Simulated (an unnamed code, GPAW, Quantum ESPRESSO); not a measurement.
# Angle-resolved view of monolayer P, part 2 of 3

Aim: the bands that angle-resolved photoemission would see on monolayer P, and the vacuum level.

unnamed code, Quantum ESPRESSO 7.5 and GPAW 26.7.0; DFT, PBE, plane-wave PAW, default files, scalar-relativistic (the session's first sound run).

So far, gap on the k-mesh (eV): step 2 (the crystal that the slab is cut from) 0.156; step 3 (relaxing the atoms) 0.741.

## (4) Bands by layer (continued)

Maxima picked by a test of local sharpness, so broad peaks and shoulders can be missing; peaks within 0.45 eV of a curve's cut are left out. Valence peaks, by row:

```csv
photon energy (eV),binding energy (eV),height (% of the maximum within 13 eV),main shell,its share (%)
21.2,9.278,26.35,P 3p,79.1
21.2,4.978,78.93,P 3p,97.55
21.2,3.228,99.59,P 3p,97.73
21.2,1.528,100,P 3p,97.08
40.8,12.43,49.82,P 3s,78.23
40.8,9.328,55.63,P 3s,67.68
40.8,4.928,77.44,P 3p,82.92
40.8,3.228,96.1,P 3p,84.67
40.8,1.528,100,P 3p,81.13
1487,12.43,96.83,P 3s,92.16
1487,9.328,98.79,P 3s,87.26
1487,4.628,77.07,P 3p,54.14
1487,3.278,90.89,P 3p,62.43
1487,1.528,100,P 3p,56.81
5415,12.43,100,P 3s,97.45
5415,9.328,98.37,P 3s,95.69
5415,6.328,38.42,P 3s,83.59
5415,4.378,53.71,P 3s,75.29
5415,3.328,56.49,P 3s,66.56
5415,1.528,66.28,P 3s,71.16
8048,12.43,100,P 3s,98.22
8048,9.328,97.83,P 3s,96.98
8048,6.378,36.84,P 3s,88.75
8048,4.378,50.01,P 3s,81.5
8048,3.328,51.07,P 3s,74.21
8048,1.528,60.86,P 3s,78.11
```

From the valence-band maximum. Table of planar mean, electrostatic potential by z:

```csv
z (Å),"planar mean, electrostatic potential (eV)"
0.0,4.91
0.5,4.91
1.0,4.91
1.5,4.91
2.0,4.91
2.5,4.91
3.0,4.91
3.5,4.91
4.0,4.90
4.5,4.90
5.0,4.87
5.5,4.76
6.0,4.24
6.5,1.88
7.0,-7.31
7.5,-15.3
8.0,-8.47
8.5,-0.583
9.0,-5.28
9.5,-15.0
10.0,-10.6
10.5,0.445
11.0,3.92
11.5,4.68
12.0,4.86
12.5,4.89
13.0,4.90
13.5,4.91
14.0,4.91
14.5,4.91
15.0,4.91
15.5,4.91
16.0,4.91
16.5,4.91
```

The intensity has structure finer than the step of the table below, so its rows give means over 1 eV, whole bins alone (the curve runs from -17.0 to 1.45 eV). Peaks (eV: height): P K-beta -3.3: 99.9, -1.6: 98.7; P K-beta, E along x -3.3: 111, -1.7: 99.2; P K-beta, E along y -5.1: 89.3, -3.4: 92.7; P K-beta, E along z -1.4: 153; P L2,3 -12.4: 99.9, -9.4: 99.3, -4.5: 42.2, -1.6: 51.8.

Shapes are the site's partial DOS without matrix elements, which overweights lines from ligand s bands. The intensity by emission energy less the core level's binding energy, zero at the valence-band maximum; means over each step; values in % of the unpolarised maximum:

```csv
emission energy less the core level's binding energy (eV),P K-beta,"P K-beta, E along x","P K-beta, E along y","P K-beta, E along z","P L2,3"
-16,2.95,3.07,2.93,2.85,16.0
-15,6.11,6.50,6.05,5.78,45.5
-14,10.1,11.1,10.9,8.19,70.1
-13,13.1,14.1,15.3,9.84,89.1
-12,13.4,12.4,17.7,10.2,87.3
-11,12.0,10.1,16.9,8.88,51.4
-10,17.8,16.1,23.6,13.5,70.1
-9,22.6,24.6,22.7,20.5,85.8
-8,20.5,22.2,19.9,19.3,53.7
-7,23.4,24.8,22.6,22.8,30.9
-6,51.2,51.6,60.6,41.4,26.4
-5,77.5,77.7,86.0,68.7,30.2
-4,80.2,83.3,79.1,78.1,38.3
-3,91.5,100,84.0,90.4,30.9
-2,88.1,88.6,60.6,115,35.9
-1,77.1,77.4,26.9,127,36.4
0,24.0,23.7,7.50,40.6,5.92
```

Sums over each group's atoms; left-over states aren't shared out by site. Site centres, by row:

```csv
group,element,shell,occupied states,centre of occupied part (eV),centre up to the window's top (eV)
layer 1,P,3s,3.234,-9.525,-7.822
layer 1,P,3p,6.589,-4.657,-1.915
layer 2,P,3s,3.234,-9.525,-7.822
layer 2,P,3p,6.589,-4.657,-1.915
```

Table of broadened DOS, unweighted empty DOS by E, zero at the valence-band maximum; read off at these points:

```csv
E (eV),"broadened DOS, unweighted empty DOS (states/eV/cell)"
-0.95,0
-0.75,0
-0.55,0
-0.35,0
-0.25,6.8e-6
-0.05,2.1e-4
0.05,8.9e-4
0.15,0.00316
0.35,0.0245
0.55,0.106
0.75,0.287
0.95,0.595
1.05,0.811
1.25,1.35
1.45,1.89
1.65,2.34
1.85,2.57
2.05,2.47
2.25,2.69
2.45,3.36
2.55,3.60
2.65,3.69
2.75,3.67
2.95,3.52
3.15,3.32
3.35,3.10
3.55,3.04
3.75,2.79
3.85,2.50
4.05,2.03
4.25,2.33
4.45,2.97
```

The spectra weight each projected shell by its atomic cross section (Dirac–Hartree–Slater) and angular factor, for unpolarised light with the analyser at 54.7° from the beam. Broadening, on top of any smearing of the DOS itself: a Gaussian of 0.45 eV and a Lorentzian of 0.2 eV plus 0.08 times the binding energy (full widths), Fermi edge at 300 K. Each atom is damped by exp[−depth/(λ cos θ)], θ = 0° from the normal, λ from the universal curve. Curves are cut 10 eV under the photon energy, above any shell that the free atom's threshold puts out of reach, or at the lower edge of the window: 11.2 eV at 21.2 eV, 17 eV at 40.8 eV, 17 eV at 1486.7 eV, 17 eV at 5414.7 eV and 17 eV at 8047.8 eV. Dipole terms alone, which is rough above 3 keV; no background, satellites or final-state effects.

Share of each shell in the spectrum's area (%), by photon energy:

```csv
shell,21.2 eV,40.8 eV,1486.7 eV,5414.7 eV,8047.8 eV
P 3s,5.3,41.2,69.6,88.2,91.5
P 3p,94.7,58.8,30.4,11.8,8.5
```

Cross sections used, in Mb an electron:

```csv
shell,21.2 eV,40.8 eV,1486.7 eV,5414.7 eV,8047.8 eV
P 3s,0.075,0.21,7.5e-4,3.1e-5,1.1e-5
P 3p,0.40,0.15,1.6e-4,2.0e-6,4.8e-7
```

Regions along c: top from 10.1 to 13.6 Å, middle from 8.0 to 9.2 Å. The middle region lies between layers and holds no atom.

States with weight above 0.08 nearest the zero at X of the zone, within the window kept, -7.4 to 3.7 eV (levels that the program groups as degenerate share a row):

```csv
E (eV),"weight, total","weight, top","weight, middle"
-3.11,2.00,0.48,0.47
-2.63,2.00,0.13,0.43
-1.04,2.00,0.19,0.67
2.04,2.00,0.29,0.32
3.40,2.00,0.17,0.39
3.60,2.00,0.51,0.28
```

States with weight above 0.08 nearest the zero at Γ of the zone, within the window kept, -7.4 to 3.7 eV (levels that the program groups as degenerate share a row):

```csv
E (eV),"weight, total","weight, top","weight, middle"
-4.71,1.00,0.10,0.32
-4.51,1.00,0.17,0.07
-3.54,1.00,0.06,0.27
-1.87,1.00,0.17,0.09
-1.82,1.00,0.09,0.12
0.00,1.00,0.23,0.25
0.74,1.00,0.26,0.14
1.49,1.00,0.11,0.25
2.65,1.00,0.11,0.19
3.41,1.00,0.05,0.31
```

States with weight above 0.08 nearest the zero at Y of the zone, within the window kept, -7.4 to 3.7 eV (levels that the program groups as degenerate share a row):

```csv
E (eV),"weight, total","weight, top","weight, middle"
-4.82,2.00,0.15,0.72
-2.74,2.00,0.22,0.44
-2.04,2.00,0.44,0.50
1.30,2.00,0.24,0.43
1.93,2.00,0.24,0.34
3.53,2.00,0.49,0.28
```

States with weight above 0.08 nearest the zero at S of the zone, within the window kept, -7.4 to 3.7 eV (levels that the program groups as degenerate share a row):

```csv
E (eV),"weight, total","weight, top","weight, middle"
-5.03,2.00,0.22,0.47
-4.89,2.00,0.24,0.43
-1.32,2.00,0.49,0.34
2.40,2.00,0.46,0.53
```

The largest force component on a free atom is 0.096 eV/Å. The relaxation held a dispersion term that this run leaves out, so the two needn't agree; the term doesn't enter the levels.

## (5) Quantum ESPRESSO: self-consistent run

This step: DFT, PBE, plane waves, ultrasoft GBRV pseudopotentials, scalar-relativistic (Quantum ESPRESSO 7.5).

The main run's cell is run in Quantum ESPRESSO, with other potentials, to see which digits hang on the program.

Contents of scf.in:

```
&control
  calculation = 'scf'
  prefix = 'pes'
  outdir = './tmp'
  pseudo_dir = './pp'
  tprnfor = .true.
/
&system
  ibrav = 0
  nat = 4
  ntyp = 1
  ecutwfc = 40.0
  ecutrho = 200.0
  occupations = 'smearing'
  nbnd = 18
  smearing = 'fd'
  degauss = 0.00147
/
&electrons
  conv_thr = 2.4e-08
  mixing_beta = 0.3
  electron_maxstep = 120
  mixing_mode = 'local-TF'
/
ATOMIC_SPECIES
P 30.9738 p_pbe_v1.5.uspp.F.UPF
CELL_PARAMETERS angstrom
 4.421103850 0.000000000 0.000000000
 0.000000000 3.305992952 0.000000000
 0.000000000 0.000000000 17.130768160
ATOMIC_POSITIONS crystal
P 0.417907664 0.000000000 0.561892701
P 0.082092336 0.500000000 0.561892701
P 0.917907664 0.500000000 0.438107299
P 0.582092336 0.000000000 0.438107299
K_POINTS automatic
6 8 1 0 0 0
```

The run is started by

```
$ OMP_NUM_THREADS=1 mpirun -n 4 pw.x -nk 4 -in scf.in > scf.out
```

Hardware: 4 MPI ranks of Intel Xeon Platinum 8488C (Sapphire Rapids), shared host.

Numbers from this step:

```yaml
free_energy: -844.4145 eV
fermi_energy: -0.8852 eV
gap_on_the_k_mesh: 0.7472 eV
```

## (6) Quantum ESPRESSO: planar potential

pp.x writes the bare plus Hartree potential and average.x takes its planar mean, whose flat part in the vacuum is the vacuum level.

Contents of pp.in:

```
&inputpp
  prefix = 'pes'
  outdir = './tmp'
  filplot = 'v.dat'
  plot_num = 11
/
```

Contents of average.in:

```
1
v.dat
1.0
400
3
3.779
```

The run is started by

```
$ OMP_NUM_THREADS=1 pp.x -in pp.in > pp.out
$ OMP_NUM_THREADS=1 average.x < average.in > average.out
```

Numbers from this step:

```
ionisation potential, upper face                                    : 4.907 eV
upper vacuum level less the lowest empty level (Kohn–Sham affinity) : 4.160 eV
ionisation potential, lower face                                    : 4.907 eV
```

From the valence-band maximum. Table of planar mean, electrostatic potential by z:

```csv
z (Å),"planar mean, electrostatic potential (eV)"
0,4.91
1,4.91
2,4.91
3,4.91
4,4.91
5,4.87
6,4.24
7,-7.20
8,-8.38
9,-5.01
10,-11.0
11,3.92
12,4.86
13,4.90
14,4.91
15,4.91
16,4.91
17,4.91
```

## (7) Projected DOS and spectra

projwfc.x splits the states by atom and shell, which the spectra need, since each shell has its own cross section.

Contents of projwfc.in:

```
&projwfc
  prefix = 'pes'
  outdir = './tmp'
  filpdos = 'pes'
  ngauss = 0
  degauss = 0.00882
  DeltaE = 0.05
  Emin = -30.89
  Emax = 11.11
/
```

The run is started by

```
$ OMP_NUM_THREADS=1 mpirun -n 4 projwfc.x -in projwfc.in > projwfc.out
```

Numbers from this step:

- gap from the DOS mesh: 0.747 eV
- share of occupied states in no projected shell: 0.0161 of the occupied states in the window

Maxima picked by a test of local sharpness, so broad peaks and shoulders can be missing; peaks within 0.45 eV of a curve's cut are left out. Valence peaks, by row:

```csv
photon energy (eV),binding energy (eV),height (% of the maximum within 13 eV),main shell,its share (%)
21.2,9.252,26.29,P 3p,76.16
21.2,5.002,78.26,P 3p,97.34
21.2,3.252,100,P 3p,97.46
21.2,1.552,99.59,P 3p,96.77
40.8,12.4,74.85,P 3s,88.4
40.8,9.302,79.56,P 3s,81.55
40.8,4.902,76,P 3p,70.38
40.8,3.302,94.46,P 3p,73.04
40.8,1.552,100,P 3p,68.52
60,12.4,49.35,P 3s,79.1
60,9.302,55.72,P 3s,68.69
60,4.952,77,P 3p,83.35
60,3.252,97.19,P 3p,84.75
60,1.552,100,P 3p,81.43
1487,12.4,98.21,P 3s,94.68
1487,9.302,100,P 3s,91.16
1487,4.502,66.05,P 3s,57.69
1487,3.952,64.83,P 3s,55.75
1487,3.302,77.31,P 3p,53.71
1487,1.552,85.48,P 3s,51.76
5415,12.4,100,P 3s,98.75
5415,9.302,98.93,P 3s,97.86
5415,6.452,36.32,P 3s,92.71
5415,4.452,47.4,P 3s,86.07
5415,3.352,48,P 3s,79.61
5415,1.552,56.84,P 3s,82.65
```

Spectra as before, but with a recipe of its own (widths, and in some runs the light), which changes peak heights and what is resolved: Gaussian 0.2 eV, Lorentzian 0.2 eV plus 0.08 times the binding energy, linear light, analyser at 10°, emission 0° from the normal, Fermi edge at 300 K; some photon energies differ too.

## (8) Quantum ESPRESSO: bands

The bands are solved at chosen points on the fixed potential, and their plane-wave coefficients give each state's share by layer.

Contents of bands.in:

```
&control
  calculation = 'bands'
  prefix = 'pes'
  outdir = './tmp'
  pseudo_dir = './pp'
  verbosity = 'high'
/
&system
  ibrav = 0
  nat = 4
  ntyp = 1
  ecutwfc = 40.0
  ecutrho = 200.0
  occupations = 'smearing'
  nbnd = 18
  smearing = 'fd'
  degauss = 0.00147
/
&electrons
  conv_thr = 2.4e-08
  mixing_beta = 0.3
  electron_maxstep = 120
  mixing_mode = 'local-TF'
  diago_full_acc = .true.
/
ATOMIC_SPECIES
P 30.9738 p_pbe_v1.5.uspp.F.UPF
CELL_PARAMETERS angstrom
 4.421103850 0.000000000 0.000000000
 0.000000000 3.305992952 0.000000000
 0.000000000 0.000000000 17.130768160
ATOMIC_POSITIONS crystal
P 0.417907664 0.000000000 0.561892701
P 0.082092336 0.500000000 0.561892701
P 0.917907664 0.500000000 0.438107299
P 0.582092336 0.000000000 0.438107299
K_POINTS crystal
48
 0.50000000 0.00000000 0.00000000 1
 0.45000000 0.00000000 0.00000000 1
 0.40000000 0.00000000 0.00000000 1
 0.35000000 0.00000000 0.00000000 1
 0.30000000 0.00000000 0.00000000 1
 0.25000000 0.00000000 0.00000000 1
 ! [... 40 more points ...]
 0.50000000 0.07142857 0.00000000 1
 0.50000000 0.03571429 0.00000000 1
```

The run is started by

```
$ OMP_NUM_THREADS=1 mpirun -n 4 pw.x -nk 4 -in bands.in > bands.out
```

A(k,E), total over k along the path and E. Zero: valence-band maximum.

Ten even steps from '0' (0.01 eV⁻¹) to '9' (5.43 eV⁻¹), each cell a mean:
```
931123322131203552141003545579
143211242003141035510025555311
112222103001322230255541001341
555620020202423401300000000014
000143210252156434000000000000
000002222212211220000000000000
000000110000000000000000000000
012001222210000000000000000000
121221000022000000000000000220
300230000001200001233310015445
111224322222121155432245541000
034222341001235510000000000000
652000002101234400000000012125
534310000121132251000001544596
121332220002200014200004100210
002231122121000000420041000300
000025556300123310035510003000
000000001444332245557610022000
000001222331100000110154430000
000012100010000000000002200000
000110000001000000000000000000
000100000001000000000000000000
```
Columns: k along the path (Å⁻¹) from 0 to 3.32; rows upwards: E (eV) from -7.32 to 3.62.

Peaks of A(k,E) at the labelled points: for each region the eleven nearest the zero at most, each over 6 % of that point's highest, and the highest may be left out; weight and spread sum the levels within three half widths or 0.3 eV, so near peaks share levels. Peaks of the spectral function, the first 40 of 72 rows:

```csv
point,weight on,E (eV),A (1/eV),weight near the peak,rms spread of levels (eV)
X,total,-3.1,6.638,2,0
X,total,-2.62,6.655,2,0
X,total,-1.04,6.416,2,0
X,total,2.04,6.411,2,0
X,total,3.42,7.81,4,0.096
X,total,3.6,7.809,4,0.096
X,top,-3.1,1.553,0.483,0
X,top,-2.62,0.473,0.128,0
X,top,-1.04,0.615,0.191,0
X,top,2.04,0.934,0.291,0
X,top,3.6,1.734,0.675,0.083
X,middle,-3.1,1.389,0.422,0
X,middle,-2.62,1.151,0.342,0
X,middle,-1.04,1.791,0.56,0
X,middle,2.04,0.78,0.243,0
X,middle,3.42,1.14,0.52,0.095
X,middle,3.6,0.891,0.52,0.095
Γ,total,-4.7,3.935,2,0.097
Γ,total,-4.52,3.95,2,0.097
Γ,total,-3.54,3.271,1,0
Γ,total,-1.84,6.061,2,0.024
Γ,total,0,3.284,1,0
Γ,total,0.76,3.307,1,0
Γ,total,1.5,3.306,1,0
Γ,total,2.66,3.308,1,0
Γ,total,3.42,3.34,1,0
Γ,top,-4.68,0.448,0.267,0.094
Γ,top,-4.52,0.608,0.267,0.094
Γ,top,-3.54,0.187,0.055,0
Γ,top,-1.86,0.797,0.262,0.023
Γ,top,0,0.763,0.234,0
Γ,top,0.76,0.839,0.258,0
Γ,top,1.5,0.36,0.106,0
Γ,top,2.66,0.35,0.105,0
Γ,top,3.42,0.178,0.046,0
Γ,middle,-5.8,0.945,0.295,0
Γ,middle,-4.7,0.898,0.315,0.069
Γ,middle,-3.54,0.699,0.216,0
Γ,middle,-1.84,0.452,0.147,0.024
Γ,middle,0,0.747,0.231,0
```

Levels are drawn here with a half width of 0.1 eV, so heights of A(k,E) don't compare between steps with other widths.

[end of part 2 of 3]

[Logs are printed without paths, hosts, clocks, repeated set-up lines and the standing remarks that a program may print on its own settings, such as how far it seeks lower states.]

[Hosts, paths, dates, database ids (printed as entryN), source tags and the programs' standing remarks are cut or masked in the printed files.]

[Maps of the electrostatic potential energy from the unnamed code leave out the sawtooth potential of an applied field or a dipole correction, so their vacuum need not be flat; work functions include it.]
